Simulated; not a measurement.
# GdCuSi: parallel and opposed starts

Aim: find out whether GdCuSi carries moments, and which collinear order costs least.

Program: an electronic-structure code. Level of theory: PBEsol with U = 6 eV on Gd f; plane-wave spin-polarised DFT, collinear, default PAW files, self-consistent single point. Results are calculated unless marked as measured.

## (1) The starting structure

Symmetry: P-6m2, No. 187, hexagonal system. Conventional cell: a = 4.085 Å, b = 4.085 Å, c = 4.033 Å, α = 90.00°, β = 90.00°, γ = 120.00°. Nearest to Gd lie 6 Si at 3.10 Å and 6 Cu at 3.10 Å. Nearest to Si lie 3 Cu at 2.36 Å and 6 Gd at 3.10 Å. Cu has 3 Si at 2.36 Å and 6 Gd at 3.10 Å nearest. Farther neighbours are not listed.

## (2) Order 1, typed as ferro +

A self-consistent run from these starting moments shows which magnetic state they lead to.

All moments start parallel, the simplest order.

File input.yaml:

```yaml
crystal:
  lattice:
    - [4.0846135768, 0.0, 0.0]
    - [-2.0423067884, 3.5373791222, 0.0]
    - [0.0, 0.0, 4.033322]
  atoms:
    - { symbol: Gd, position: [0.66666667, 0.33333333, 0.0], spin: 7.0 }
    - { symbol: Si, position: [0.33333333, 0.66666667, 0.5] }
    - { symbol: Cu, position: [0.0, 0.0, 0.5] }
magnetization:
  spin_polarized: true
kpoints:
  mp_grid: { grid: [12, 12, 10] }
hamiltonian:
  xc: pbesol
  hubbard:
    sites: [{ species: Gd, l: f, u_eff: 6.0 }]
    projectors: ortho-atomic
scf:
  occupations: { method: fermi_dirac, width: 0.1 }
  lower_state_search: "off"
checkpoint:
  write: ground.run
  compress: false
  write_wavefunctions: false
  write_every: 100000
```

Launch:

```console
$ dft run input.yaml --threads 4 --pin off --max-ram 8192MiB --backend cpu --events-out ev --progress --plain --runs-dir out
```

Numbers of over 12 decimals in the logs are rounded to 6 here.

Log:

```text
Engine: dft, aarch64-unknown-linux-gnu
Pseudopotentials: kind: paw
Pseudopotential: Gd, paw, valence charge 18, recommended cutoff 420 eV (normal), Gd.paw
Pseudopotential: Si, paw, valence charge 4, recommended cutoff 420 eV (normal), Si.paw
Pseudopotential: Cu, paw, valence charge 19, recommended cutoff 420 eV (normal), Cu.paw
Functional definition: PBEsol
  exchange = pbesol_x
  correlation = pbesol_c
Crystal: 3 atoms, lattice volume = 58.277 Å³
Basis set: ecut = 420 eV, 1165 PW (Γ)
Bands: 29, of which v1, the nominal top of the filled ones, is band 21 counted from 1 (20 counted from 0)
Symmetry: 12 space group operations
Space group: P-6m2 (ITA 187), of the structure as read, at distance tolerance 3.9e-5 Å
Magnetic group: BNS 187.209 (UNI 1439), of the structure as read, at distance tolerance 3.9e-5 Å
k-points: 114 of 1440 (time reversal used)
Non-local potential: Gd, projectors of the file, l = 0: 3, l = 1: 2, l = 2: 2, l = 3: 3
Non-local potential: Si, projectors of the file, l = 0: 2, l = 1: 2, l = 2: 2
Non-local potential: Cu, projectors of the file, l = 0: 3, l = 1: 2, l = 2: 3, l = 3: 1
PAW form: soft (Blöchl's): semilocal exchange-correlation on the pseudo side does not see the compensation charge
PAW frozen core: Gd, regenerated for the run's functional, and the local potential with it (the file was generated under x = pbe(κ = 0.804, μ = 0.219515), c = pbe(β = 0.066725))
PAW frozen core: Si, regenerated for the run's functional, and the local potential with it (the file was generated under x = pbe(κ = 0.804, μ = 0.219515), c = pbe(β = 0.066725))
PAW frozen core: Cu, regenerated for the run's functional, and the local potential with it (the file was generated under x = pbe(κ = 0.804, μ = 0.219515), c = pbe(β = 0.066725))
PAW one-centre angular grid: Gd, 590 points (default); XC on 64 Gauss nodes
PAW one-centre angular grid: Si, 110 points (default); XC on 64 Gauss nodes
PAW one-centre angular grid: Cu, 590 points (default); XC on 64 Gauss nodes
Initial density: superposition of atomic densities (chi_scale 0.1, normalization cell, long waves kept (reshape's long-wave potential 0.00 eV rms))
Starting moments: Σ|m| = 7 μB on 1 of 3 sites
Initial wavefunctions: pseudopotential atomic-orbital guess
Functional: x = pbesol(κ = 0.804, μ = 0.123457), c = pbesol(β = 0.046)
SCF iter   1: F=—  HF=-16449.184490 eV  |F-HF|=—  |Δ(HF+E_count)|=         —  Δρ=4.04e-1 (↑3.78e-1 ↓4.04e-1)  dr2=2.16e2  dr2_m=2.08e1  M=7.936 μB ∫|m|=7.981 μB  β_m=1.00  ethr=3.10e-3  ⟨swp⟩=5.4  Hψ=26674  notcnv=0
preconditioner: auto → Kerker (q_TF=auto, 2.573 Å⁻¹)  [metal: Δε(μ)=0.000 eV  Ē_g=9.927 eV  σ=0.100 eV  W_gap=0.00  n_scr=20 (ndim 8)  ℏωp=27.1 eV  f_vac=0.000  D(μ)=5.79/eV (n_scr^D=70)]
spin=Collinear: Kerker preconditioning applied to the charge; magnetization (m = ρ↑ − ρ↓) channel mixes plain (no charge-response kernel on spin).
SCF iter   2: F=—  HF=-16445.964307 eV  |F-HF|=—  |Δ(HF+E_count)|=    3.22e0  Δρ=1.60e-1 (↑1.46e-1 ↓1.60e-1)  dr2=2.86e1  dr2_m=1.86e-1  M=7.301 μB ∫|m|=7.390 μB  β_m=0.30  ethr=3.10e-3  ⟨swp⟩=3.8  Hψ=23104  notcnv=0
SCF iter   3: F=—  HF=-16437.772981 eV  |F-HF|=—  |Δ(HF+E_count)|=    8.19e0  Δρ=6.28e-2 (↑5.16e-2 ↓6.28e-2)  dr2=4.26e0  dr2_m=9.30e-2  M=7.353 μB ∫|m|=7.426 μB  β_m=0.30  ethr=3.10e-3  ⟨swp⟩=3.1  Hψ=18296  notcnv=0  defer=248
SCF iter   4: F=—  HF=-16438.729923 eV  |F-HF|=—  |Δ(HF+E_count)|=   9.57e-1  Δρ=2.59e-2 (↑2.59e-2 ↓2.41e-2)  dr2=9.68e-1  dr2_m=4.53e-2  M=7.375 μB ∫|m|=7.449 μB  β_m=1.00  ethr=3.10e-3  ⟨swp⟩=3.0  Hψ=16690  notcnv=0  defer=263
SCF iter   5: F=—  HF=-16440.183160 eV  |F-HF|=—  |Δ(HF+E_count)|=    1.45e0  Δρ=5.46e-2 (↑5.46e-2 ↓5.40e-2)  dr2=4.51e0  dr2_m=1.52e-3  M=7.416 μB ∫|m|=7.471 μB  β_m=1.00  ethr=2.36e-3  ⟨swp⟩=2.6  Hψ=15057  notcnv=0  defer=257
SCF iter   6: F=—  HF=-16439.715938 eV  |F-HF|=—  |Δ(HF+E_count)|=   4.67e-1  Δρ=1.48e-2 (↑1.44e-2 ↓1.48e-2)  dr2=4.02e-1  dr2_m=2.53e-4  M=7.421 μB ∫|m|=7.478 μB  β_m=1.00  ethr=2.36e-3  ⟨swp⟩=2.2  Hψ=14624  notcnv=0  defer=256
SCF iter   7: F=—  HF=-16439.867666 eV  |F-HF|=—  |Δ(HF+E_count)|=   1.52e-1  Δρ=7.79e-3 (↑7.63e-3 ↓7.79e-3)  dr2=1.21e-1  dr2_m=2.30e-4  M=7.430 μB ∫|m|=7.487 μB  β_m=1.00  ethr=9.80e-4  ⟨swp⟩=2.2  Hψ=9940  notcnv=0  defer=247
SCF iter   8: F=—  HF=-16439.944642 eV  |F-HF|=—  |Δ(HF+E_count)|=   7.70e-2  Δρ=2.50e-3 (↑2.50e-3 ↓2.41e-3)  dr2=5.38e-3  dr2_m=8.38e-5  M=7.436 μB ∫|m|=7.496 μB  β_m=1.00  ethr=2.95e-4  ⟨swp⟩=2.1  Hψ=9696  notcnv=0  defer=247
SCF iter   9: F=—  HF=-16440.002441 eV  |F-HF|=—  |Δ(HF+E_count)|=   5.78e-2  Δρ=3.56e-3 (↑3.56e-3 ↓3.48e-3)  dr2=1.80e-2  dr2_m=1.67e-5  M=7.437 μB ∫|m|=7.497 μB  β_m=1.00  ethr=1.31e-5  ⟨swp⟩=2.1  Hψ=11444  notcnv=0  defer=245
SCF iter  10: F=—  HF=-16440.027942 eV  |F-HF|=—  |Δ(HF+E_count)|=   2.55e-2  Δρ=3.02e-3 (↑3.02e-3 ↓2.98e-3)  dr2=1.36e-2  dr2_m=8.71e-6  M=7.435 μB ∫|m|=7.495 μB  β_m=0.30  ethr=1.31e-5  ⟨swp⟩=2.0  Hψ=7385  notcnv=0  defer=245
Mixer restart at iter 10: flushing history
spin-set hold released at iteration 10 (site moments contracting): the magnetisation degrees of freedom join the quasi-Newton model from the next iteration; the mixer history was flushed
SCF iter  11: F=—  HF=-16440.039296 eV  |F-HF|=—  |Δ(HF+E_count)|=   1.14e-2  Δρ=1.31e-3 (↑1.31e-3 ↓1.29e-3)  dr2=2.88e-3  dr2_m=7.68e-6  M=7.434 μB ∫|m|=7.495 μB  β_m=0.62  ethr=1.31e-5  ⟨swp⟩=2.0  Hψ=7605  notcnv=0  defer=245
SCF iter  12: F=—  HF=-16440.055297 eV  |F-HF|=—  |Δ(HF+E_count)|=   1.60e-2  Δρ=4.58e-3 (↑4.58e-3 ↓4.49e-3)  dr2=3.11e-2  dr2_m=1.92e-5  M=7.431 μB ∫|m|=7.492 μB  β_m=0.44  ethr=7.02e-6  ⟨swp⟩=2.0  Hψ=12531  notcnv=0  defer=245
SCF iter  13: F=—  HF=-16440.049570 eV  |F-HF|=—  |Δ(HF+E_count)|=   5.73e-3  Δρ=2.68e-4 (↑2.68e-4 ↓2.26e-4)  dr2=2.04e-5  dr2_m=1.74e-5  M=7.432 μB ∫|m|=7.492 μB  β_m=0.66  ethr=7.02e-6  ⟨swp⟩=2.0  Hψ=11454  notcnv=0  defer=245
SCF iter  14: F=—  HF=-16440.049672 eV  |F-HF|=—  |Δ(HF+E_count)|=   1.02e-4  Δρ=2.41e-4 (↑2.41e-4 ↓2.29e-4)  dr2=6.11e-5  dr2_m=2.00e-6  M=7.432 μB ∫|m|=7.492 μB  β_m=0.83  ethr=4.98e-8  ⟨swp⟩=2.0  Hψ=13192  notcnv=0  defer=245
SCF iter  15: F=—  HF=-16440.049711 eV  |F-HF|=—  |Δ(HF+E_count)|=   3.96e-5  Δρ=2.49e-4 (↑2.49e-4 ↓2.44e-4)  dr2=9.87e-5  dr2_m=4.73e-8  M=7.432 μB ∫|m|=7.492 μB  β_m=0.88  ethr=4.98e-8  ⟨swp⟩=2.0  Hψ=10938  notcnv=0  defer=245
SCF iter  16: F=—  HF=-16440.049696 eV  |F-HF|=—  |Δ(HF+E_count)|=   1.50e-5  Δρ=7.69e-6 (↑6.57e-6 ↓7.69e-6)  dr2=8.71e-8  dr2_m=1.99e-9  M=7.432 μB ∫|m|=7.492 μB  β_m=0.86  ethr=2.44e-10  ⟨swp⟩=7.3  Hψ=34111  notcnv=0
SCF iter  17: F=—  HF=-16440.049696 eV  |F-HF|=—  |Δ(HF+E_count)|=   3.06e-8  Δρ=8.38e-6 (↑8.38e-6 ↓5.81e-6)  dr2=8.19e-8  dr2_m=3.79e-9  M=7.432 μB ∫|m|=7.492 μB  β_m=0.77  ethr=2.12e-10  ⟨swp⟩=2.9  Hψ=13979  notcnv=0
SCF iter  18: F=-16440.049696 eV  HF=-16440.049696 eV  |F-HF|=6.39e-9  |Δ(HF+E_count)|=   2.38e-8  Δρ=1.59e-6 (↑1.59e-6 ↓1.54e-6)  dr2=9.23e-9  dr2_m=1.39e-10  M=7.432 μB ∫|m|=7.492 μB  ethr=2.00e-10  ⟨swp⟩=2.7  Hψ=13157  notcnv=0
SCF 1 converged in 18 iterations: F = -16440.049696 eV  dr2 = 9.23e-9
  greatest PAW one-centre occupation: 1.000 electrons in one spin orbital (limit 2), on the Cu atom at site 2 (counted from 0), in its partial waves of l = 0
SCF converged after 18 iterations
Magnetization: 7.4324 μB (24.2162 up, 16.7838 down)
Absolute magnetization: 7.4945 μB (∫|ρ↑−ρ↓|, with the PAW one-centre terms)
Spin contamination: 0.0286 ħ² per cell (⟨S²⟩ above its minimum at these occupations)
Per-site moments (μB) at R_I (Å): [(7.149689, 1.279965), (-0.019694, 0.972779), (0.00660504, 0.972779)]
Free energy (F): -16440.049696 eV
Harris-Foulkes:  -16440.049696 eV  (|F-HF|=6.39e-9)
Internal energy: -16439.988972 eV  (E = F + TS)
E sigma→0 (E₀):  -16440.019334 eV
Entropy (-TS):   -0.060724 eV (-20.241 meV/atom)
Fermi energy:    12.412480 eV
--- Per-component energies (eV) ---
  E_band       = -468.001985
  E_kinetic    = 745.788579
  E_local      = -7333.544632  (includes V_loc(G=0)·N_el)
  E_nonlocal   = 699.328248
  E_hartree    = 3203.187152
  E_xc         = -377.530982
  E_vxc        = -417.417434  (∫ρ·V_xc dr)
  E_hubbard    = 0.088310  (on-site DFT+U / exact-exchange correction)
  E_vhub       = -20.870602  (the Hubbard potential's part of the band-sum identity)
  E_paw        = -8465.871903  (= ΣΔE_a)
  E_vpaw       = -547.663884  (= ΣTr[D̂ρ^β])
  E_aug_tail   = 0.000286  (compensation charges beyond the density's cutoff)
  E_ewald      = -4912.332964
  E_core_change = 0.898934  (= ΣΔE_core)
  E_smearing   = -0.060724  (= −TS)
  E_closure    = 0.000000  (closes the sum)
  Σ components = -16440.049696   (vs F -16440.049696, Δ=0.00e0)
Occupation matrices written to <dir>
```

The job ended after 17 s (4 threads of Arm Neoverse V2, shared host; peak memory 0.7 GiB; 63 s of CPU time).

In the SCF lines HF is the Harris–Foulkes energy and dr2 the Hartree energy of the density residual, in eV; the loop may stop once dr2 is under the threshold and the program's other checks hold. Hψ counts applications of the Hamiltonian.

Site moment by atom:

| atom | site moment (μB) |
| --- | --- |
| Gd1 | 7.15 |
| Si2 | -0.02 |
| Cu3 | 0.01 |

The run ends ferromagnetic, with moments up to 7.15 μB.

## (3) Run 2 (antiferro q=(0,0,1/2) +−)

Wavevectors q are in fractions of the reciprocal vectors of the first cell as typed.

Now an order with opposed moments, at the same cutoff and smearing.

The cell is doubled to 6 atoms to hold this order.

input.yaml, the sections that differ from step 2:

```yaml
crystal:
  lattice:
    - [4.0846135768, 0.0, 0.0]
    - [-2.0423067884, 3.5373791222, 0.0]
    - [0.0, 0.0, 8.066644]
  atoms:
    - { symbol: Gd, position: [0.66666667, 0.33333333, 0.0], spin: 7.0 }
    - { symbol: Gd, position: [0.66666667, 0.33333333, 0.5], spin: -7.0 }
    - { symbol: Si, position: [0.33333333, 0.66666667, 0.25] }
    - { symbol: Si, position: [0.33333333, 0.66666667, 0.75] }
    - { symbol: Cu, position: [0.0, 0.0, 0.25] }
    - { symbol: Cu, position: [0.0, 0.0, 0.75] }
kpoints:
  mp_grid: { grid: [12, 12, 5] }
output:
  write_density: true
  write_potential: true
  elf: true
  volumetric_format: npy
# magnetization, hamiltonian, scf, checkpoint: as in step 2
```

Log:

```text
[...]
Crystal: 6 atoms, lattice volume = 116.554 Å³
Basis set: ecut = 420 eV, 2283 PW (Γ)
Bands: 58, of which v1, the nominal top of the filled ones, is band 41 counted from 1 (40 counted from 0)
[... 1 set-up line as in the run before ...]
[...]
k-points: 57 of 720 (time reversal used)
[...]
Starting moments: Σ|m| = 14 μB on 2 of 6 sites
Starting magnetic order: antiferromagnet; a translation exchanges its spin sublattices: spin-degenerate at every k-point
[...]
SCF iter   1: F=—  HF=-32898.501554 eV  |F-HF|=—  |Δ(HF+E_count)|=         —  Δρ=3.93e-1 (↑3.93e-1 ↓3.93e-1)  dr2=4.37e2  dr2_m=4.14e1  M=0.000 μB ∫|m|=15.932 μB  β_m=1.00  ethr=3.10e-3  ⟨swp⟩=6.1  Hψ=12585  notcnv=0
[...]
SCF iter  15: F=-32880.057523 eV  HF=-32880.057523 eV  |F-HF|=2.98e-9  |Δ(HF+E_count)|=   1.78e-8  Δρ=1.35e-6 (↑1.35e-6 ↓1.35e-6)  dr2=9.96e-9  dr2_m=2.13e-10  M=0.000 μB ∫|m|=14.556 μB  ethr=1.22e-10  ⟨swp⟩=10.9  Hψ=14015  notcnv=0
SCF 1 converged in 15 iterations: F = -32880.057523 eV  dr2 = 9.96e-9
[...]
SCF converged after 15 iterations
Magnetization: 0.0000 μB (41.0000 up, 41.0000 down)
Absolute magnetization: 14.5756 μB (∫|ρ↑−ρ↓|, with the PAW one-centre terms)
[...]
Per-site moments (μB) at R_I (Å): [(7.095580, 1.279965), (-7.095580, 1.279965), (-1.7973744904954962e-16, 0.972779), (-1.3640112231608684e-16, 0.972779), (-6.764635805156851e-16, 0.972779), (3.8650882524927877e-16, 0.972779)]
Free energy (F): -32880.057523 eV
[...]
Internal energy: -32879.920906 eV  (E = F + TS)
E sigma→0 (E₀):  -32879.989215 eV
Entropy (-TS):   -0.136617 eV (-22.769 meV/atom)
Fermi energy:    12.404151 eV
[...]
--- Band table (eV; the first three rows and the last of 114) ---
  k-point 0 ↑: bands = [... 37 lower, 12.2912, 12.6189, 12.6979, 13.8654, 13.8654, 14.2586, 14.2586, 14.4956, ... 13 higher]
  k-point 1 ↑: bands = [... 37 lower, 12.3720, 12.3720, 13.3440, 13.6657, 13.6657, 13.9744, 13.9744, 15.0854, ... 13 higher]
  k-point 2 ↑: bands = [... 37 lower, 12.5900, 12.5900, 13.1456, 13.1456, 13.9587, 14.1974, 14.1974, 14.9115, ... 13 higher]
  k-point 56 ↓: bands = [... 37 lower, 9.6162, 9.9275, 11.5523, 12.0318, 12.6018, 12.9085, 15.5005, 15.6412, ... 13 higher]
Occupation matrices written to <dir>
```

Wall time 17 s (4 threads); peak memory 0.87 GiB; 65 s of CPU time.

Site moment by atom:

| atom | site moment (μB) |
| --- | --- |
| Gd1 | 7.10 |
| Gd2 | -7.10 |
| Si3 | 0.00 |
| Si4 | 0.00 |
| Cu5 | 0.00 |
| Cu6 | 0.00 |

The run ends antiferromagnetic, with moments up to 7.10 μB, 6.98 meV an atom above the first run in free energy.

## (4) Start 3: antiferro q=(0,1/2,1/2) +−

A self-consistent run from these starting moments shows which magnetic state they lead to.

The cell is doubled to 6 atoms to hold this order.

This run holds the same structure in another cell (b 4.085 → 8.169 Å, c 8.067 → 5.740 Å, α 90.0 → 44.6°, β 90.0 → 110.8°).

input.yaml, the sections that differ from step 3:

```yaml
crystal:
  lattice:
    - [4.0846135768, 0.0, 0.0]
    - [-4.0846135768, 7.0747582444, 0.0]
    - [-2.0423067884, 3.5373791222, 4.033322]
  atoms:
    - { symbol: Gd, position: [0.66666667, 0.166666665, 0.0], spin: 7.0 }
    - { symbol: Gd, position: [0.66666667, 0.666666665, 0.0], spin: -7.0 }
    - { symbol: Si, position: [0.33333333, 0.083333335, 0.5] }
    - { symbol: Si, position: [0.33333333, 0.583333335, 0.5] }
    - { symbol: Cu, position: [0.0, 0.75, 0.5] }
    - { symbol: Cu, position: [0.0, 0.25, 0.5] }
kpoints:
  mp_grid: { grid: [11, 11, 11] }
# magnetization, hamiltonian, scf, checkpoint: as in step 3
# output: removed
```

Log:

```text
[...]
Crystal: 6 atoms, lattice volume = 116.554 Å³
Basis set: ecut = 420 eV, 2297 PW (Γ)
Bands: 58, of which v1, the nominal top of the filled ones, is band 41 counted from 1 (40 counted from 0)
Symmetry: 4 space group operations
[...]
k-points: 216 of 1331 (time reversal used)
[...]
Starting moments: Σ|m| = 14 μB on 2 of 6 sites
[...]
Per-site moments (μB) at R_I (Å): [(7.101113, 1.279965), (-7.101113, 1.279965), (-3.910410859174896e-16, 0.972779), (1.300640122391958e-16, 0.972779), (-8.663489748234112e-17, 0.972779), (-1.3371133291612348e-16, 0.972779)]
Free energy (F): -32880.062422 eV
[...]
Internal energy: -32879.924712 eV  (E = F + TS)
E sigma→0 (E₀):  -32879.993567 eV
Entropy (-TS):   -0.137710 eV (-22.952 meV/atom)
Fermi energy:    12.407466 eV
[...]
Occupation matrices written to <dir>
[key lines of the parts left out:]
SCF converged after 15 iterations
Magnetization: 0.0000 μB (41.0000 up, 41.0000 down)
```

It took 63 s on 4 threads; peak memory 2.1 GiB.

Site moment by atom:

| atom | site moment (μB) |
| --- | --- |
| Gd1 | 7.10 |
| Gd2 | -7.10 |
| Si3 | 0.00 |
| Si4 | 0.00 |
| Cu5 | 0.00 |
| Cu6 | 0.00 |

The run ends antiferromagnetic, with moments up to 7.10 μB, 6.16 meV an atom above the first run in free energy.

## (5) Start 4: antiferro q=(0,1/2,0) +−

The cell is doubled to 6 atoms to hold this order.

This run holds the same structure in another cell (c 5.740 → 4.033 Å, α 44.6 → 90.0°, β 110.8 → 90.0°).

input.yaml, the sections that differ from step 4:

```yaml
crystal:
  lattice:
    - [4.0846135768, 0.0, 0.0]
    - [-4.0846135768, 7.0747582444, 0.0]
    - [0.0, 0.0, 4.033322]
  atoms:
    - { symbol: Gd, position: [0.66666667, 0.166666665, 0.0], spin: 7.0 }
    - { symbol: Gd, position: [0.66666667, 0.666666665, 0.0], spin: -7.0 }
    - { symbol: Si, position: [0.33333333, 0.333333335, 0.5] }
    - { symbol: Si, position: [0.33333333, 0.833333335, 0.5] }
    - { symbol: Cu, position: [0.0, 0.0, 0.5] }
    - { symbol: Cu, position: [0.0, 0.5, 0.5] }
kpoints:
  mp_grid: { grid: [12, 6, 10] }
# magnetization, hamiltonian, scf, checkpoint: as in step 4
```

Log:

```text
[...]
Crystal: 6 atoms, lattice volume = 116.554 Å³
Basis set: ecut = 420 eV, 2299 PW (Γ)
Bands: 58, of which v1, the nominal top of the filled ones, is band 41 counted from 1 (40 counted from 0)
[... 1 set-up line as in the run before ...]
[...]
k-points: 150 of 720 (time reversal used)
[...]
Starting moments: Σ|m| = 14 μB on 2 of 6 sites
[...]
Per-site moments (μB) at R_I (Å): [(7.106519, 1.279965), (-7.106519, 1.279965), (-0.00717295, 0.972779), (0.00717295, 0.972779), (0.00828054, 0.972779), (-0.00828054, 0.972779)]
Free energy (F): -32880.066323 eV
[...]
Internal energy: -32879.931866 eV  (E = F + TS)
E sigma→0 (E₀):  -32879.999095 eV
Entropy (-TS):   -0.134457 eV (-22.410 meV/atom)
Fermi energy:    12.406335 eV
[...]
Occupation matrices written to <dir>
[key lines of the parts left out:]
SCF converged after 15 iterations
Magnetization: 0.0000 μB (41.0000 up, 41.0000 down)
```

Run time: 43 s. Hardware: 4 threads; peak memory 1.6 GiB; 2.8 min of CPU time.

The run ends antiferromagnetic, with moments up to 7.11 μB, 5.51 meV an atom above the first run in free energy.

## (6) Ranking

Lowest of the starts tried; no proof of the ground state. Ranking, by row:

| typed order | final state | order kept | energy over the lowest (meV an atom) | energy (meV a magnetic atom) | largest moment (μB) | net moment (μB a cell) | atoms |
| --- | --- | --- | --- | --- | --- | --- | --- |
| ferro + | ferromagnetic | yes | 0 | 0 | 7.15 | 7.432 | 3 |
| antiferro q=(0,1/2,0) +- | antiferromagnetic | yes | 5.512 | 16.54 | 7.107 | 0 | 6 |
| antiferro q=(0,1/2,1/2) +- | antiferromagnetic | yes | 6.162 | 18.48 | 7.101 | 0 | 6 |
| antiferro q=(0,0,1/2) +- | antiferromagnetic | yes | 6.978 | 20.93 | 7.096 | 0 | 6 |

## (7) Check by the couplings

Couplings from a run on the lowest state (constrained moments), the nearest shells, then any above a tenth of the largest J:

| pair | distance (Å) | mean J (meV) | range within the shell (meV) |
| --- | --- | --- | --- |
| Gd–Gd | 4.03 | 1.09 | 0 |
| Gd–Gd | 4.08 | 0.776 | 0 |
| Gd–Gd | 5.74 | 0.292 | 0 |
| Gd–Gd | 7.07 | -0.0686 | 0 |
| Gd–Gd | 8.07 | -0.151 | 0 |
| Gd–Gd | 8.14 | 0.257 | 0 |
| Gd–Gd | 8.17 | 0.0369 | 0 |
| Gd–Gd | 9.04 | -0.0452 | 0 |

With E = −Σ J e·e over ordered pairs, summed pair by pair out to 11.48 Å, the orders cost (meV a magnetic atom):

| typed order | self-consistent | from the couplings |
| --- | --- | --- |
| ferro + | 0.0 | 0.0 |
| antiferro q=(0,1/2,0) +- | 16.5 | 14.8 |
| antiferro q=(0,1/2,1/2) +- | 18.5 | 16.2 |
| antiferro q=(0,0,1/2) +- | 20.9 | 19.0 |

## (8) Summary of results

- lowest state found: ferromagnetic (typed ferro +)
- largest site moment in that state: 7.15 μB
- net moment a cell in that state: 7.43 μB
- next state: antiferromagnetic, 16.5 meV a magnetic atom higher

Of the runs that finished, the ferromagnetic state from the start «ferro +» lies lowest, with moments up to 7.15 μB, 17 meV a magnetic atom below the next, an antiferromagnetic state. The moments on Gd change by no more than 1 % between the orders, so they keep their size. The couplings rank the orders as the self-consistent runs do; the largest miss is 2.26 meV, on an order at 18.5 meV. These are free energies at a smearing of 0.1 eV; extrapolated to zero width the step to the next state is 19.8 meV a magnetic atom.

To bear in mind: The k meshes of the cells are not all equivalent, which blurs small differences. Only free energies at a smearing of 0.1 eV are compared; with states at the Fermi level the differences shift at zero width. Only 4 distinct end states were reached, which is no proof of the ground state: further patterns and wavevectors are not in the ranking. The cell is a computed entry of a database, at its computed volume; whether it is the phase that this substance takes at low temperature was not checked, so the results belong to this structure alone. The program's own search for lower states was off in the run that this rests on. The 4f shell is half filled, so it carries no orbital moment to first order.

[Logs and program files are shortened in this print: banners, set-up blocks, solver, clock and traceback lines can be left out without a mark of their own.]

[Logs are printed without paths, hosts, clocks, repeated set-up lines and the standing remarks that a program may print on its own settings, such as how far it seeks lower states.]

[Hosts, paths, dates, database ids (printed as entryN), source tags and the programs' standing remarks are cut or masked in the printed files.]

[Where a cell is said to come from a database of computed structures, the database is the Materials Project.]
